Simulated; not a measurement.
## hypothetical EuI: which magnetic order is lowest

A self-consistent run ends on one state, which hangs on the start. Several orders of hypothetical EuI are therefore started and their energies compared.

Calculated with an electronic-structure code; PBE with U = 6 eV on Eu f; plane-wave spin-polarised DFT, collinear, default PAW files, relaxation of atoms and cell.

## 1. The starting structure

The structure is trigonal, space group P-3m1 (No. 164). The conventional cell has a = 3.975 Å, b = 3.975 Å, c = 10.362 Å, α = 90.00°, β = 90.00°, γ = 120.00°. Nearest to Eu lie 3 I at 3.03 Å. Nearest to I lie 3 Eu at 3.03 Å. invented: GdBr (P-3m1) with Eu for Gd, I for Br. Farther neighbours and most contacts between anions are not listed.

## 2. A first, coarse relaxation

Lattice and positions are set free, within the symmetry that the program keeps.

File input.yaml:

```yaml
crystal:
  lattice:
    - [3.974835, 0.0, 0.0]
    - [-1.987418, 3.442308, 0.0]
    - [0.0, 0.0, 10.361731]
  atoms:
    - { symbol: Eu, position: [0.66666667, 0.33333333, 0.85941043], spin: 7.0 }
    - { symbol: Eu, position: [0.33333333, 0.66666667, 0.14058957], spin: 7.0 }
    - { symbol: I, position: [0.66666667, 0.33333333, 0.33186512] }
    - { symbol: I, position: [0.33333333, 0.66666667, 0.66813488] }
magnetization:
  spin_polarized: true
kpoints:
  mp_grid: { grid: [6, 6, 2] }
hamiltonian:
  xc: pbe
  hubbard: { sites: [{ species: Eu, l: f, u_eff: 6.0 }] }
scf:
  occupations: { method: fermi_dirac, width: 0.1 }
  lower_state_search: "off"
relax:
  adjacent_minimum: "off"
  f_tol: 0.05
  max_steps: 40
  cell: { stress_tol: 0.5 }
```

On the command line:

```
$ dft run input.yaml --threads 2 --pin off --max-ram 5120MiB --backend cpu --events-out ev --progress --plain --runs-dir out
```

Numbers of over 12 decimals in the logs are rounded to 6 here.

Log:

```text
Eu: projections on atomic orbitals take those of the free atom [Kr 4d10] 4f7 5s2 5p6 5d0 6s2, of charge +0.00 (hamiltonian.pseudopotentials.projection_atoms); the dataset's partial waves leave at most 1.0e-3 of an orbital's norm unspanned inside its sphere
I: projections on atomic orbitals take those of the free atom [Kr] 4d10 5s2 5p5, of charge +0.00 (hamiltonian.pseudopotentials.projection_atoms); the dataset's partial waves leave at most 9.4e-6 of an orbital's norm unspanned inside its sphere
Engine: dft, aarch64-unknown-linux-gnu
Pseudopotentials: kind: paw
Pseudopotential: Eu, paw, valence charge 17, recommended cutoff 420 eV (normal), Eu.paw
Pseudopotential: I, paw, valence charge 17, recommended cutoff 420 eV (normal), I.paw
Functional definition: PBE
  parameter kappa = 0.804
  parameter beta = 0.066725
  exchange = pbe_x(kappa = kappa, mu = beta*pi^2/3)
  correlation = pbe_c(beta = beta)
Crystal: 4 atoms, lattice volume = 141.775 Å³
Basis set: ecut = 420 eV, 2807 PW (Γ), exchange–correlation on 54×54×144 points (8 copies of the dense FFT grid, shifted against one another)
Bands: 50, of which v1, the nominal top of the filled ones, is band 34 counted from 1 (33 counted from 0)
Symmetry: 12 space group operations
Space group: P-3m1 (ITA 164), of the structure as read, at distance tolerance 5.2e-5 Å
Magnetic group: BNS 164.85 (UNI 1315), of the structure as read, at distance tolerance 5.2e-5 Å
k-points: 14 of 72
Non-local potential: Eu, projectors of the file, l = 0: 3, l = 1: 2, l = 2: 2, l = 3: 3
Non-local potential: I, projectors of the file, l = 0: 2, l = 1: 2, l = 2: 2, l = 3: 2
PAW form: soft (Blöchl's): semilocal exchange-correlation on the pseudo side does not see the compensation charge
PAW one-centre angular grid: Eu, 590 points (default); XC on 64 Gauss nodes
PAW one-centre angular grid: I, 590 points (default); XC on 64 Gauss nodes
Initial density: superposition of atomic densities (chi_scale 0.1, normalization cell)
Starting moments: Σ|m| = 14 μB on 2 of 4 sites
Initial wavefunctions: pseudopotential atomic-orbital guess
Functional: x = pbe(κ = 0.804, μ = 0.219515), c = pbe(β = 0.066725)
SCF iter   1: F=—  HF=-32558.767818 eV  |F-HF|=—  |Δ(HF+E_count)|=         —  Δρ=2.42e-1 (↑2.42e-1 ↓1.84e-1)  dr2=8.83e0  dr2_m=5.87e1  M=15.859 μB ∫|m|=16.173 μB  β_m=1.00  ethr=3.10e-3  ⟨swp⟩=7.1  Hψ=5840  notcnv=0  defer=2
preconditioner: auto → Kerker (q_TF=auto, 2.414 Å⁻¹)  [metal: Δε(μ)=0.040 eV  Ē_g=10.445 eV  σ=0.100 eV  W_gap=0.10  n_scr=36 (ndim 8)  ℏωp=19.2 eV  f_vac=0.030  D(μ)=3.02/eV (n_scr^D=24)]
spin=Collinear: Kerker preconditioning applied to the charge; magnetization (m = ρ↑ − ρ↓) channel mixes plain (no charge-response kernel on spin).
SCF iter   2: F=—  HF=-32545.436770 eV  |F-HF|=—  |Δ(HF+E_count)|=    1.33e1  Δρ=4.29e-2 (↑4.29e-2 ↓1.88e-2)  dr2=3.39e0  dr2_m=1.09e0  M=15.937 μB ∫|m|=16.084 μB  β_m=1.00  ethr=3.10e-3  ⟨swp⟩=4.0  Hψ=3379  notcnv=0  defer=88
SCF iter   3: F=—  HF=-32549.896520 eV  |F-HF|=—  |Δ(HF+E_count)|=    4.46e0  Δρ=8.16e-3 (↑8.16e-3 ↓4.75e-3)  dr2=1.02e0  dr2_m=1.04e-2  M=15.922 μB ∫|m|=16.011 μB  β_m=1.00  ethr=3.10e-3  ⟨swp⟩=4.9  Hψ=3658  notcnv=0  defer=109
SCF iter   4: F=—  HF=-32555.079638 eV  |F-HF|=—  |Δ(HF+E_count)|=    5.18e0  Δρ=8.69e-3 (↑8.69e-3 ↓3.50e-3)  dr2=1.58e-1  dr2_m=2.45e-2  M=15.817 μB ∫|m|=15.895 μB  β_m=0.30  ethr=1.49e-3  ⟨swp⟩=5.4  Hψ=3504  notcnv=0  defer=114
SCF iter   5: F=—  HF=-32558.869151 eV  |F-HF|=—  |Δ(HF+E_count)|=    3.79e0  Δρ=5.08e-3 (↑3.18e-3 ↓5.08e-3)  dr2=5.38e-2  dr2_m=1.35e-2  M=15.765 μB ∫|m|=15.843 μB  β_m=0.30  ethr=2.33e-4  ⟨swp⟩=2.2  Hψ=2383  notcnv=0  defer=114
[...]
relax step   1: F+E_penalty+E_count = -32561.75158886 eV  Δ(F+E_penalty+E_count) = +0.000e0 eV  max|allowed force component| = 9.835e-1 eV/Å  Δτ_max = 0.0000 Å  P = +7.969 GPa  Ω = 141.775 Å³  (18 SCF iters, dr2 threshold 1.00e-7 eV, accepted)
[...]
relax step   2: F+E_penalty+E_count = -32562.48697302 eV  Δ(F+E_penalty+E_count) = -7.354e-1 eV  max|allowed force component| = 4.196e-1 eV/Å  Δτ_max = 0.0823 Å  P = +3.201 GPa  Ω = 160.696 Å³  energy of the carried Pulay correction = -5.905e-3 eV  (12 SCF iters, dr2 threshold 4.00e-7 eV, accepted)
[...]
relax step   4: F+E_penalty+E_count = -32562.82482132 eV  Δ(F+E_penalty+E_count) = -3.018e-2 eV  max|allowed force component| = 2.160e-1 eV/Å  Δτ_max = 0.1962 Å  P = -0.273 GPa  Ω = 200.200 Å³  energy of the carried Pulay correction = -1.515e-2 eV  (11 SCF iters, dr2 threshold 4.00e-7 eV, accepted)
[...]
relax step   6: F+E_penalty+E_count = -32562.87835364 eV  Δ(F+E_penalty+E_count) = -3.211e-2 eV  max|allowed force component| = 6.718e-3 eV/Å  Δτ_max = 0.0000 Å  P = +0.340 GPa  Ω = 195.746 Å³  stress off target by 4.19e-1 GPa  SCF on the basis re-selected at this cell (its energy is not comparable with the rows above)  (10 SCF iters)
basis re-selected at this cell: Δ(F+E_penalty+E_count) = -3.211e-2 eV, ΔP = +0.323 GPa vs the last step (what re-selecting the basis moved, of the pressure what is left beyond the Pulay correction that the steps carried, after the strain that the cell walked since its last selection, with what the two solves' SCF thresholds leave and, on support functions, any second-order correction that the steps lacked; it is no measure of the basis error at this ecutwfc). The dense FFT grid was sized anew with the basis: this SCF ran on 30×30×80 points, the steps before it on 27×27×72, so part of this shift can come from that change (see relax.cell in the input reference). [rest of the remark cut]
SCF converged after 10 iterations
Magnetization: 14.4136 μB (41.2068 up, 26.7932 down)
Absolute magnetization: 14.5784 μB (∫|ρ↑−ρ↓|, with the PAW one-centre terms)
Spin contamination: 0.0181 ħ² per cell (⟨S²⟩ above its minimum at these occupations)
Per-site moments (μB) at R_I (Å): [(6.970452, 1.341672), (6.970452, 1.341672), (-0.032041, 1.341672), (-0.032041, 1.341672)]
Free energy (F): -32562.878354 eV
Harris-Foulkes:  -32562.878354 eV  (|F-HF|=6.18e-11)
Internal energy: -32562.808449 eV  (E = F + TS)
E sigma→0 (E₀):  -32562.843401 eV
Entropy (-TS):   -0.069905 eV (-17.476 meV/atom)
Fermi energy:    6.608507 eV
--- Per-component energies (eV) ---
  E_band       = -1005.905624
  E_kinetic    = 1071.662814
  E_local      = -9456.510094  (includes V_loc(G=0)·N_el)
  E_nonlocal   = 785.657320
  E_hartree    = 4292.642225
  E_xc         = -605.422083
  E_vxc        = -656.095102  (∫ρ·V_xc dr)
  E_hubbard    = 0.093333  (on-site DFT+U / exact-exchange correction)
  E_vhub       = -41.790038  (the Hubbard potential's part of the band-sum identity)
  E_paw        = -22420.033098  (= ΣΔE_a)
  E_vpaw       = -1294.115262  (= ΣTr[D̂ρ^β])
  E_aug_tail   = 0.000003  (compensation charges beyond the density's cutoff)
  E_ewald      = -6230.898868
  E_smearing   = -0.069905  (= −TS)
  E_closure    = 0.000000  (closes the sum)
  Σ components = -32562.878354   (vs F -32562.878354, Δ=0.00e0)
--- Forces (eV/Å), atoms counted from 1 ---
  atom   1  Eu     0.00000000     0.00000000     0.00671827
  atom   2  Eu    -0.00000000    -0.00000000    -0.00671827
  atom   3  I     -0.00000000    -0.00000000     0.00208779
  atom   4  I      0.00000000     0.00000000    -0.00208779
  max |Σ_I F_I| component: 1.16e-18 eV/Å
--- Stress (GPa, compression-positive) ---
        0.418679       0.000000       0.000000
        0.000000       0.418679       0.000000
        0.000000       0.000000       0.181182
  P = ⅓ Tr σ = 0.3395 GPa (3.395 kbar)
Occupation matrices written to <dir>
--- Relaxed structure (5 steps of the walk, 5 accepted, 1 SCFs on fresh bases) ---
  F+E_penalty+E_count = -32562.87835364 eV   max|allowed force component| = 6.718e-3 eV/Å   (the final SCF, on the basis selected at the relaxed cell)
  cell:  # Å, volume = 195.7462 Å³
    - [4.484980, 3.257247786124985e-7, 5.421591916005687e-17]
    - [-2.242490, 3.884107, -5.421592143335531e-17]
    - [1.413318542316528e-16, -8.159797724283098e-17, 11.236775]
  atoms:
    - { symbol: Eu, position: [0.666667, 0.333333, 0.847807] }
    - { symbol: Eu, position: [0.333333, 0.666667, 0.152193] }
    - { symbol: I, position: [0.666667, 0.333333, 0.327354] }
    - { symbol: I, position: [0.333333, 0.666667, 0.672646] }
```

Wall time 63 s (2 threads of Arm Neoverse V1, shared host); peak memory 0.68 GiB.

Step by step:

```csv
step,energy less that of the first step (eV),largest force component (eV/Å),pressure (GPa),volume (Å³)
1,0.0000,0.9835,7.97,141.78
2,-0.7354,0.4196,3.20,160.70
3,-1.0431,0.2289,1.07,182.83
4,-1.0732,0.2160,-0.27,200.20
5,-1.0947,0.0069,0.02,195.75
6*,-1.1268,0.0067,0.34,195.75
```

Relaxation steps marked * repeat the geometry before them on a plane-wave basis chosen anew for their cell, so energy and pressure can jump there.

The run keeps the 12 symmetry operations that it works with, so distortions that break them were not tested.

```csv
cell as run,before,after,change
a (Å),3.975,4.485,+12.8 %
b (Å),3.975,4.485,+12.8 %
c (Å),10.362,11.237,+8.4 %
volume (Å³/atom),35.44,48.94,+38.1 %
```

The atoms that moved most (Å, as changes of fractional coordinates times the final cell):

```csv
atom,dx,dy,dz,length
Eu2,0.000,0.000,0.130,0.130
Eu1,0.000,0.000,-0.130,0.130
I3,0.000,0.000,-0.051,0.051
I4,0.000,0.000,0.051,0.051
```

The relaxation ends with a largest force component of 0.0067 eV/Å and a pressure of 0.34 GPa.

## 3. Relaxing the structure

This relaxation starts from the cell in which the run before ended, with a plane-wave basis chosen for that cell.

input.yaml, the sections that differ from step 2:

```yaml
crystal:
  lattice:
    - [4.4849801, 3.3e-07, 0.0]
    - [-2.24249033, 3.88410654, 0.0]
    - [0.0, 0.0, 11.23677549]
  atoms:
    - { symbol: Eu, position: [0.66666667, 0.33333333, 0.84780715], spin: 7.0 }
    - { symbol: Eu, position: [0.33333333, 0.66666667, 0.15219285], spin: 7.0 }
    - { symbol: I, position: [0.66666667, 0.33333333, 0.32735378] }
    - { symbol: I, position: [0.33333333, 0.66666667, 0.67264622] }
relax:
  adjacent_minimum: "off"
  f_tol: 0.01
  max_steps: 60
  cell: {}
# magnetization, kpoints, hamiltonian, scf: as in step 2
```

Log:

```text
[...]
Crystal: 4 atoms, lattice volume = 195.746 Å³
Basis set: ecut = 420 eV, 3823 PW (Γ), exchange–correlation on 60×60×160 points (8 copies of the dense FFT grid, shifted against one another)
Bands: 50, of which v1, the nominal top of the filled ones, is band 34 counted from 1 (33 counted from 0)
Symmetry: 12 space group operations
[...]
k-points: 14 of 72
[...]
Starting moments: Σ|m| = 14 μB on 2 of 4 sites
[...]
SCF iter   1: F=—  HF=-32559.500485 eV  |F-HF|=—  |Δ(HF+E_count)|=         —  Δρ=2.10e-1 (↑2.10e-1 ↓1.56e-1)  dr2=6.26e0  dr2_m=5.98e1  M=15.348 μB ∫|m|=15.725 μB  β_m=1.00  ethr=3.10e-3  ⟨swp⟩=7.2  Hψ=5849  notcnv=0
[...]
SCF iter  18: F=-32562.878354 eV  HF=-32562.878354 eV  |F-HF|=3.81e-8  |Δ(HF+E_count)|=   1.42e-7  Δρ=2.21e-6 (↑2.21e-6 ↓1.71e-6)  dr2=6.46e-8  dr2_m=2.41e-9  M=14.414 μB ∫|m|=14.578 μB  ethr=1.47e-10  ⟨swp⟩=3.9  Hψ=5508  notcnv=0
SCF 1 converged in 18 iterations: F = -32562.878354 eV  dr2 = 6.46e-8
[...]
relax step   1: F+E_penalty+E_count = -32562.87835359 eV  Δ(F+E_penalty+E_count) = +0.000e0 eV  max|allowed force component| = 6.713e-3 eV/Å  Δτ_max = 0.0000 Å  P = +0.339 GPa  Ω = 195.746 Å³  (18 SCF iters, dr2 threshold 1.00e-7 eV, accepted)
[...]
relax step   2: F+E_penalty+E_count = -32562.88475059 eV  Δ(F+E_penalty+E_count) = -6.397e-3 eV  max|allowed force component| = 3.194e-2 eV/Å  Δτ_max = 0.0425 Å  P = +0.135 GPa  Ω = 201.254 Å³  energy of the carried Pulay correction = -1.585e-3 eV  (8 SCF iters, dr2 threshold 4.00e-7 eV, accepted)
[...]
relax step   4: F+E_penalty+E_count = -32562.88473960 eV  Δ(F+E_penalty+E_count) = +1.099e-5 eV  max|allowed force component| = 2.114e-2 eV/Å  Δτ_max = 0.0325 Å  P = -0.076 GPa  Ω = 205.618 Å³  energy of the carried Pulay correction = -2.790e-3 eV  (17 SCF iters, accepted)
[...]
relax step   6: F+E_penalty+E_count = -32562.88822074 eV  Δ(F+E_penalty+E_count) = -2.900e-3 eV  max|allowed force component| = 6.083e-3 eV/Å  Δτ_max = 0.0000 Å  P = +0.031 GPa  Ω = 206.262 Å³  stress off target by 3.38e-2 GPa  SCF on the basis re-selected at this cell (its energy is not comparable with the rows above)  (12 SCF iters)
[...]
SCF converged after 12 iterations
Magnetization: 14.3985 μB (41.1992 up, 26.8008 down)
Absolute magnetization: 14.5594 μB (∫|ρ↑−ρ↓|, with the PAW one-centre terms)
[...]
Per-site moments (μB) at R_I (Å): [(6.971260, 1.346817), (6.971260, 1.346817), (-0.031115, 1.346817), (-0.031115, 1.346817)]
Free energy (F): -32562.888221 eV
[...]
Internal energy: -32562.819889 eV  (E = F + TS)
E sigma→0 (E₀):  -32562.854055 eV
Entropy (-TS):   -0.068332 eV (-17.083 meV/atom)
Fermi energy:    6.130696 eV
[...]
--- Forces (eV/Å), atoms counted from 1 ---
  atom   1  Eu    -0.00000000    -0.00000000     0.00608264
  atom   2  Eu     0.00000000     0.00000000    -0.00608264
  atom   3  I      0.00000000     0.00000000     0.00590111
  atom   4  I     -0.00000000    -0.00000000    -0.00590111
  max |Σ_I F_I| component: 9.25e-18 eV/Å
--- Stress (GPa, compression-positive) ---
        0.033754       0.000000       0.000000
        0.000000       0.033754       0.000000
        0.000000       0.000000       0.025522
  P = ⅓ Tr σ = 0.0310 GPa (0.310 kbar)
Occupation matrices written to <dir>
--- Relaxed structure (5 steps of the walk, 4 accepted, 1 SCFs on fresh bases) ---
[...]
cell:  # Å, volume = 206.2625 Å³
    - [4.547458, 3.3120855716031583e-7, 0]
    - [-2.273729, 3.938214, 0]
    - [0, 0, 11.517340723227]
  atoms:
    - { symbol: Eu, position: [0.666667, 0.333333, 0.851279] }
    - { symbol: Eu, position: [0.333333, 0.666667, 0.148721] }
    - { symbol: I, position: [0.666667, 0.333333, 0.317243] }
    - { symbol: I, position: [0.333333, 0.666667, 0.682757] }
```

Wall time 73 s (2 threads); peak memory 0.71 GiB.

The steps of the relaxation:

```csv
step,energy less that of the first step (eV),largest force component (eV/Å),pressure (GPa),volume (Å³)
1,0.0000,0.0067,0.34,195.75
2,-0.0064,0.0319,0.13,201.25
3,0.0191,0.2770,0.12,205.52
4,-0.0064,0.0211,-0.08,205.62
5,-0.0070,0.0060,0.03,206.26
6*,-0.0099,0.0061,0.03,206.26
```

Relaxation steps marked * repeat the geometry before them on a plane-wave basis chosen anew for their cell, so energy and pressure can jump there. Relaxation step 3 was tried and not accepted.

Forces are held to the 12 operations that the run works with; a distortion that breaks them can't arise in this run.

```csv
"conventional cell, symmetrised",before,after,change
a (Å),4.485,4.547,+1.4 %
b (Å),4.485,4.547,+1.4 %
c (Å),11.237,11.517,+2.5 %
volume (Å³/atom),48.94,51.57,+5.4 %
```

The atoms that moved most (Å, as changes of fractional coordinates times the final cell):

```csv
atom,dx,dy,dz,length
I4,0.000,0.000,0.116,0.116
I3,0.000,0.000,-0.116,0.116
Eu2,0.000,0.000,-0.040,0.040
Eu1,0.000,0.000,0.040,0.040
```

The relaxed structure:

```xyz
4
Lattice="4.5475 0.0000 0.0000 -2.2737 3.9382 0.0000 0.0000 0.0000 11.5173" Properties=species:S:1:pos:R:3 pbc="T T T"
Eu    2.2737    1.3127    9.8045
Eu    0.0000    2.6255    1.7129
I     2.2737    1.3127    3.6538
I     0.0000    2.6255    7.8635
```

The relaxation ends with a largest force component of 0.0061 eV/Å and a pressure of 0.03 GPa.

## 4. Order 1, typed as ferro ++

The first start has every moment pointing the same way.

input.yaml, the sections that differ from step 3:

```yaml
crystal:
  lattice:
    - [4.54745773, 3.3e-07, 0.0]
    - [-2.27372915, 3.93821375, 0.0]
    - [0.0, 0.0, 11.51734072]
  atoms:
    - { symbol: Eu, position: [0.66666667, 0.33333333, 0.85127868], spin: 7.0 }
    - { symbol: Eu, position: [0.33333333, 0.66666667, 0.14872132], spin: 7.0 }
    - { symbol: I, position: [0.66666667, 0.33333333, 0.31724273] }
    - { symbol: I, position: [0.33333333, 0.66666667, 0.68275727] }
checkpoint:
  write: ground.run
  compress: false
  write_wavefunctions: false
  write_every: 100000
# magnetization, kpoints, hamiltonian, scf: as in step 3
# relax: removed
```

Log:

```text
[...]
Crystal: 4 atoms, lattice volume = 206.262 Å³
Basis set: ecut = 420 eV, 4077 PW (Γ)
Bands: 50, of which v1, the nominal top of the filled ones, is band 34 counted from 1 (33 counted from 0)
Symmetry: 12 space group operations
[...]
k-points: 14 of 72
[...]
Starting moments: Σ|m| = 14 μB on 2 of 4 sites
[...]
SCF iter   1: F=—  HF=-32559.499460 eV  |F-HF|=—  |Δ(HF+E_count)|=         —  Δρ=2.04e-1 (↑2.04e-1 ↓1.52e-1)  dr2=6.24e0  dr2_m=5.98e1  M=15.347 μB ∫|m|=15.716 μB  β_m=1.00  ethr=3.10e-3  ⟨swp⟩=7.2  Hψ=5856  notcnv=0
[...]
SCF iter  13: F=—  HF=-32562.878745 eV  |F-HF|=—  |Δ(HF+E_count)|=   9.09e-3  Δρ=4.19e-4 (↑3.58e-4 ↓4.19e-4)  dr2=6.20e-5  dr2_m=2.74e-4  M=14.514 μB ∫|m|=14.669 μB  β_m=0.30  ethr=1.18e-7  ⟨swp⟩=2.4  Hψ=2391  notcnv=0  defer=117
[...]
spin-set hold released at iteration 13 (settled: charge residual and site-moment steps within their bounds): the magnetisation degrees of freedom join the quasi-Newton model from the next iteration; the mixer history was flushed
SCF iter  14: F=—  HF=-32562.882840 eV  |F-HF|=—  |Δ(HF+E_count)|=   4.10e-3  Δρ=3.65e-4 (↑3.07e-4 ↓3.65e-4)  dr2=6.88e-5  dr2_m=2.05e-4  M=14.502 μB ∫|m|=14.658 μB  β_m=0.65  ethr=9.11e-8  ⟨swp⟩=2.3  Hψ=2006  notcnv=0  defer=117
[...]
SCF iter  22: F=-32562.888269 eV  HF=-32562.888269 eV  |F-HF|=1.16e-8  |Δ(HF+E_count)|=   2.98e-9  Δρ=1.63e-6 (↑1.37e-6 ↓1.63e-6)  dr2=5.70e-8  dr2_m=7.32e-10  M=14.398 μB ∫|m|=14.559 μB  ethr=1.47e-10  ⟨swp⟩=18.4  Hψ=9394  notcnv=0
SCF 1 converged in 22 iterations: F = -32562.888269 eV  dr2 = 5.70e-8
[...]
SCF converged after 22 iterations
Magnetization: 14.3984 μB (41.1992 up, 26.8008 down)
Absolute magnetization: 14.5593 μB (∫|ρ↑−ρ↓|, with the PAW one-centre terms)
[...]
Per-site moments (μB) at R_I (Å): [(6.971256, 1.346817), (6.971256, 1.346817), (-0.031119, 1.346817), (-0.031119, 1.346817)]
Free energy (F): -32562.888269 eV
[...]
Internal energy: -32562.819940 eV  (E = F + TS)
E sigma→0 (E₀):  -32562.854105 eV
Entropy (-TS):   -0.068328 eV (-17.082 meV/atom)
Fermi energy:    6.130592 eV
[...]
Occupation matrices written to <dir>
```

Elapsed: 19 s, on 2 threads; peak memory 0.66 GiB.

In the SCF lines HF is the Harris–Foulkes energy and dr2 the Hartree energy of the density residual, in eV; the loop may stop once dr2 is under the threshold and the program's other checks hold. Hψ counts applications of the Hamiltonian.

Site moment by atom:

```csv
atom,site moment (μB)
Eu1,6.97
Eu2,6.97
I3,-0.03
I4,-0.03
```

The run ends ferromagnetic, with moments up to 6.97 μB.

(Part 1 of 2 ends here.)

[Logs and program files are shortened in this print: banners, set-up blocks, solver, clock and traceback lines can be left out without a mark of their own.]

[Logs are printed without paths, hosts, clocks, repeated set-up lines and the standing remarks that a program may print on its own settings, such as how far it seeks lower states.]

[Hosts, paths, dates, database ids (printed as entryN), source tags and the programs' standing remarks are cut or masked in the printed files.]

[Where a cell is said to come from a database of computed structures, the database is the Materials Project.]
